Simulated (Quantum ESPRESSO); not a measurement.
# BaF2 (Frankdicksonite): from Born charge to LO-TO splitting

How high does the longitudinal optical mode of BaF2 (Frankdicksonite) lie, given the transverse one, the Born charge and ε∞?

Main program and level: Quantum ESPRESSO 7.5; DFT LDA, scalar-relativistic, plane waves, PseudoDojo norm-conserving pseudopotentials.

## Step 1: The relaxed structure

It takes space group Fm-3m (No. 225, cubic). Conventional cell: a = 6.060 Å, b = 6.060 Å, c = 6.060 Å, α = 90.00°, β = 90.00°, γ = 90.00°. Nearest to Ba lie 8 F at 2.62 Å. F has 4 Ba at 2.62 Å nearest. Farther neighbours and most contacts between anions are not listed.

This is the cell after its relaxation at this level of theory, not the database cell from which that began.

## Step 2: What the response run gave

A linear-response run on the relaxed cell, with the response to an electric field; only its zone-centre results are used. Cutoff 84 Ry, k mesh 8×8×8.

Log:

```text
[banners, grids, parts of the stress and lines that vanish by symmetry left out]
Program PHONON v.7.5
     Reading xml data from directory:

[...]
Exchange-correlation= PW
                           (   1   4   0   0   0   0   0)
[...]
kinetic-energy cut-off    =      84.0000  Ry
     charge density cut-off    =     336.0000  Ry
     convergence threshold     =      1.0E-18
[...]
Exchange-correlation= PW
                           (   1   4   0   0   0   0   0)
[...]
q = (   0.0000000   0.0000000   0.0000000 )
     49 Sym.Ops. (with q -> -q+G )
     G cutoff =  558.0721  (  39189 G-vectors)     FFT grid: ( 48, 48, 48)
     number of k points=    29
[...]
Mode symmetry, O_h (m-3m)  point group:
[...]
Dielectric constant
[...]
End of electric fields calculation
          Dielectric constant in cartesian axis
          (       2.449192091       0.000000000      -0.000000000 )
          (       0.000000000       2.449192091       0.000000000 )
          (      -0.000000000       0.000000000       2.449192091 )
          Effective charges (d Force / dE) in cartesian axis without acoustic sum rule applied (asr)
           atom    1  Ba    Mean Z*:        2.61731
      Ex  (        2.61731       -0.00000        0.00000 )
      Ey  (       -0.00000        2.61731       -0.00000 )
      Ez  (        0.00000       -0.00000        2.61731 )
           atom    2  F     Mean Z*:       -1.30870
      Ex  (       -1.30870       -0.00000        0.00000 )
      Ey  (        0.00000       -1.30870        0.00000 )
      Ez  (        0.00000        0.00000       -1.30870 )
           atom    3  F     Mean Z*:       -1.30870
      Ex  (       -1.30870        0.00000        0.00000 )
      Ey  (        0.00000       -1.30870       -0.00000 )
      Ez  (       -0.00000        0.00000       -1.30870 )
          Effective charges Sum: Mean:       -0.00009
[...]
Effective charges (d Force / dE) in cartesian axis with asr applied:
           atom    1  Ba    Mean Z*:        2.61734
[...]
atom    2  F     Mean Z*:       -1.30867
[...]
atom    3  F     Mean Z*:       -1.30867
[...]
Representation #   1 modes #   1   2   3
[...]
End of self-consistent calculation
     Convergence has been achieved
     Representation #   2 modes #   4   5   6
[...]
End of self-consistent calculation
     Convergence has been achieved
     Representation #   3 modes #   7   8   9
[...]
End of self-consistent calculation
     Convergence has been achieved
[...]
Dielectric constant in cartesian axis
          (       2.449192091       0.000000000      -0.000000000 )
          (       0.000000000       2.449192091       0.000000000 )
          (      -0.000000000       0.000000000       2.449192091 )
          Effective charges (d Force / dE) in cartesian axis without acoustic sum rule applied (asr)
           atom    1  Ba    Mean Z*:        2.61731
      Ex  (        2.61731       -0.00000        0.00000 )
      Ey  (       -0.00000        2.61731       -0.00000 )
      Ez  (        0.00000       -0.00000        2.61731 )
           atom    2  F     Mean Z*:       -1.30870
      Ex  (       -1.30870       -0.00000        0.00000 )
      Ey  (        0.00000       -1.30870        0.00000 )
      Ez  (        0.00000        0.00000       -1.30870 )
           atom    3  F     Mean Z*:       -1.30870
      Ex  (       -1.30870        0.00000        0.00000 )
      Ey  (        0.00000       -1.30870       -0.00000 )
      Ez  (       -0.00000        0.00000       -1.30870 )
          Effective charges Sum: Mean:       -0.00009
[...]
Effective charges (d Force / dE) in cartesian axis with asr applied:
           atom    1  Ba    Mean Z*:        2.61734
[...]
atom    2  F     Mean Z*:       -1.30867
[...]
atom    3  F     Mean Z*:       -1.30867
[...]
q = (    0.000000000   0.000000000   0.000000000 )
[...]
freq (    1) =       0.043481 [THz] =       1.450380 [cm-1]
     freq (    2) =       0.043481 [THz] =       1.450380 [cm-1]
     freq (    3) =       0.043481 [THz] =       1.450380 [cm-1]
     freq (    4) =       6.061763 [THz] =     202.198662 [cm-1]
     freq (    5) =       6.061763 [THz] =     202.198662 [cm-1]
     freq (    6) =       6.061763 [THz] =     202.198662 [cm-1]
     freq (    7) =       7.757232 [THz] =     258.753418 [cm-1]
     freq (    8) =       7.757232 [THz] =     258.753418 [cm-1]
     freq (    9) =       7.757232 [THz] =     258.753418 [cm-1]
[...]
Mode symmetry, O_h (m-3m)  point group:
     freq (   1-   3) =          1.5  [cm-1]   --> T_1u G_15  G_4- I
     freq (   4-   6) =        202.2  [cm-1]   --> T_1u G_15  G_4- I
     freq (   7-   9) =        258.8  [cm-1]   --> T_2g G_25' G_5+ R

   JOB DONE.
```

```tsv
quantity	value
cell volume Ω (Å³)	55.636
mass of Ba (u)	137.327
mass of F (u)	18.998
Born charge of Ba, raw (e)	2.617
Born charge of F, raw (e)	-1.309
ε∞	2.449
ω(TO) after the sum rule (cm⁻¹)	202.2
```

## Step 3: The calculation

The charges must sum to zero over the cell; taking off their mean, 0.000 e, leaves Z* = 2.617 e on Ba. In the polar mode Ba moves against the two F, so the reduced mass is μ = 137.33 × 38.00 / 175.32 = 29.762 u.

A longitudinal wave builds up a field that adds to the restoring force: ω(LO)² = ω(TO)² + 4π Z*² / (μ Ω ε∞), in Hartree atomic units. With μ = 54253 electron masses and Ω = 375.45 bohr³ the second term is 1.7256e-06 Ha², or 83119 cm⁻² (1 Ha = 219474.6 cm⁻¹).

So ω(LO) = √(40877 + 83119) = 352.1 cm⁻¹, and by the Lyddane-Sachs-Teller relation ε₀ = ε∞ (ω(LO)/ω(TO))² = 7.43.

## Step 4: Check against the program

The analysis program adds the same non-analytic term to the full matrix, here for q along (1 0 0).

Log:

```text
[banners, grids, parts of the stress and lines that vanish by symmetry left out]
[banner, memory and clock lines left out]
Program DYNMAT v.7.5

     Reading Dynamical Matrix from file g.dyn
     ...Force constants read
     ...epsilon and Z* read

     Polarizability (A^3 units)
     multiply by 0.674280 for Clausius-Mossotti correction
         6.416093    0.000000   -0.000000
         0.000000    6.416093    0.000000
        -0.000000    0.000000    6.416093

     IR activities are in (D/A)^2/amu units

# mode   [cm-1]    [THz]      IR
    1     -0.00   -0.0000    0.0000
    2     -0.00   -0.0000    0.0000
[...]
8    258.73    7.7567    0.0000
    9    352.13   10.5566    5.3104

[end of the log left out, with the tail of the file of modes that dynmat.x writes under the same name]
```

ε₀ comes from the program's run without a direction of q.

```tsv
quantity	by hand	program
ω(LO) (cm⁻¹)	352.1	352.1
ε₀	7.43	7.43
```

## Step 5: What came out

* TO mode: 202.2 cm⁻¹
* LO mode: 352.1 cm⁻¹
* static dielectric constant: 7.429

In words: The LO mode of BaF2 (Frankdicksonite) lies at 352 cm⁻¹, 150 cm⁻¹ above the TO mode; the formula meets the program within 0.1 cm⁻¹, as it must for a cubic crystal with one polar mode. ω(LO)² − ω(TO)² goes with Z*²/ε∞: an error of 5 % in ε∞ would move the LO mode by 5.7 cm⁻¹, and semilocal functionals tend to overestimate ε∞. These are harmonic values at zero temperature, at the volume of this functional, for the structure held cubic; stability elsewhere in the zone is no part of this calculation.

Wall times in the study that this comes from, which may hold more runs than are used here (LDA, BaF2, 3 atoms, k-mesh 8×8×8, cutoff 84 Ry), on shared hosts:

| program | run | hardware | runs | wall time |
| --- | --- | --- | --- | --- |
| Quantum ESPRESSO's pw.x | SCF | 8 MPI ranks of Intel Xeon at 2.70GHz | 1 | 12 s |
| Quantum ESPRESSO's ph.x | phonons by linear response | 8 MPI ranks of Intel Xeon at 2.70GHz | 1 | 4.1 min |
| Quantum ESPRESSO's dynmat.x | zone-centre modes, IR and Raman | 1 thread of Intel Xeon at 2.70GHz | 2 | 0.7 to 0.77 s each |

Each time is that of one step. Some steps read the files of earlier runs, which need not all be listed here.

[Host names and launcher messages were left out of these logs when they were recorded.]

[Logs are printed without paths, hosts, clocks, repeated set-up lines and the standing remarks that a program may print on its own settings, such as how far it seeks lower states.]

[Hosts, paths, dates, database ids (printed as entryN), source tags and the programs' standing remarks are cut or masked in the printed files.]
